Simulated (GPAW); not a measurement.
TaS2 (R-3m), S K edge of atom 2, with 3 Ta at 2.45 Å (pyramidal, site symmetry 3m). Method: GPAW, LDA, excited-electron core hole (neutral cell), 9-atom cell with 5.8 Å between holes, 5×5×4 k points, dipole transitions, Gaussian full width 0.9 eV up to 4 eV, rising linearly to 3.5 eV at 25 eV, without spin-orbit coupling.

```xyz
3
Lattice="1.6600 0.9584 6.0967 -1.6600 0.9584 6.0967 0.0000 -1.9168 6.0967" Properties=species:S:1:pos:R:3 pbc="T T T"
Ta    0.0000    0.0000    0.0000
S     0.0000    0.0000   13.7175
S     0.0000    0.0000    4.5725
```

Energy from the lowest empty level; a common scale on which the isotropic spectrum has a mean of 1 over the first 20 eV.

| E (eV) | curve 1 | curve 2 |
| --- | --- | --- |
| -2.0 | 0.00 | 0.00 |
| -1.5 | 0.00 | 0.00 |
| -1.0 | 0.00 | 0.01 |
| -0.5 | 0.10 | 0.10 |
| 0.0 | 0.55 | 0.46 |
| 0.5 | 1.03 | 0.78 |
| 1.0 | 1.16 | 0.98 |
| 1.5 | 0.96 | 1.01 |
| 2.0 | 0.70 | 0.86 |
| 2.5 | 0.74 | 0.57 |
| 3.0 | 1.36 | 0.53 |
| 3.5 | 2.17 | 0.91 |
| 4.0 | 1.68 | 1.10 |
| 4.5 | 0.75 | 1.35 |
| 5.0 | 0.47 | 1.60 |
| 5.5 | 0.54 | 1.50 |
| 6.0 | 0.81 | 1.56 |
| 6.5 | 1.02 | 1.44 |
| 7.0 | 0.95 | 1.08 |
| 7.5 | 0.86 | 1.01 |
| 8.0 | 1.00 | 1.27 |
| 8.5 | 1.18 | 1.48 |
| 9.0 | 1.30 | 1.47 |
| 9.5 | 1.41 | 1.34 |
| 10.0 | 1.49 | 1.20 |
| 10.5 | 1.46 | 1.08 |
| 11.0 | 1.36 | 0.99 |
| 11.5 | 1.23 | 0.94 |
| 12.0 | 1.09 | 0.89 |
| 12.5 | 0.95 | 0.82 |
| 13.0 | 0.83 | 0.72 |
| 13.5 | 0.75 | 0.64 |
| 14.0 | 0.71 | 0.62 |
| 14.5 | 0.71 | 0.66 |
| 15.0 | 0.75 | 0.75 |
| 15.5 | 0.81 | 0.84 |
| 16.0 | 0.87 | 0.90 |
| 16.5 | 0.92 | 0.90 |
| 17.0 | 0.93 | 0.85 |
| 17.5 | 0.92 | 0.79 |
| 18.0 | 0.90 | 0.78 |
| 18.5 | 0.88 | 0.81 |
| 19.0 | 0.87 | 0.87 |
| 19.5 | 0.87 | 0.92 |
| 20.0 | 0.88 | 0.96 |
| 20.5 | 0.89 | 0.98 |
| 21.0 | 0.91 | 0.99 |
| 21.5 | 0.93 | 0.97 |
| 22.0 | 0.94 | 0.93 |
| 22.5 | 0.94 | 0.87 |
| 23.0 | 0.93 | 0.79 |
| 23.5 | 0.90 | 0.71 |
| 24.0 | 0.85 | 0.64 |
| 24.5 | 0.80 | 0.59 |
| 25.0 | 0.75 | 0.57 |
| 25.5 | 0.72 | 0.58 |
| 26.0 | 0.71 | 0.60 |
| 26.5 | 0.71 | 0.63 |
| 27.0 | 0.73 | 0.67 |
| 27.5 | 0.75 | 0.72 |
| 28.0 | 0.77 | 0.76 |
| 28.5 | 0.79 | 0.81 |
| 29.0 | 0.81 | 0.85 |
| 29.5 | 0.83 | 0.91 |
| 30.0 | 0.85 | 0.97 |
| 30.5 | 0.86 | 1.04 |
| 31.0 | 0.87 | 1.13 |
| 31.5 | 0.88 | 1.23 |
| 32.0 | 0.90 | 1.32 |

The database entry behind the starting cell has ideal inner coordinates that were not refined, so it need not match the best structure at ambient conditions.

Q: The curves are for the electric vector along different Cartesian axes of the cell as given, averaged over the symmetry-equivalent atoms. Which is which?

Curve 1: along x (⊥ c) (the other in-plane axis gives the same curve within 3 %), main maxima 1.0 eV (1.16), 3.6 eV (2.20) and 10.1 eV (1.49). Curve 2: along z (c), main maxima 1.3 eV (1.02), 5.0 eV (1.60), 6.1 eV (1.57) and 8.7 eV (1.50). A K edge sees empty p states; the first features are S p mixed into the empty d states of the Ta neighbours, and the broad ones above probably into the cations' higher empty bands. Each direction probes the empty orbitals that point along it. The primitive cell holds an odd number of electrons, so a spin-paired run has to come out metallic; that is right for a metal, but some such compounds are magnetic or distorted insulators. The holes are only 5.8 Å apart, so the shape is probably not converged with cell size; no larger cell was run here.

Measured cost of the runs behind these results (GPAW, LDA, TaS2, cutoff 430 eV), all on 4 MPI ranks of Intel Xeon 6975P-C (Granite Rapids), shared host:

| run | atoms | k-mesh | spectrum's k-mesh | empty bands | core hole | wall time |
| --- | --- | --- | --- | --- | --- | --- |
| SCF | 3 | 9×9×9 | – | – | – | 28 s |
| core-level spectrum | 9 | 4×4×4 | 5×5×4 | 122 | XCH | 83 s |

[Banner, clock and machine lines of the logs are left out without a mark of their own.]

[Logs are printed without paths, hosts, clocks, repeated set-up lines and the standing remarks that a program may print on its own settings, such as how far it seeks lower states.]

[Hosts, paths, dates, database ids (printed as entryN), source tags and the programs' standing remarks are cut or masked in the printed files.]

[Lists of maxima count a maximum above −3 eV only where it reaches 4 % of the highest in the window and stands out from its surroundings by 2 % of it (1.5 % where it reaches 55 %); shoulders and weaker maxima are passed over, and of the rest the first, up to two pre-edge ones and the few strongest are named.]
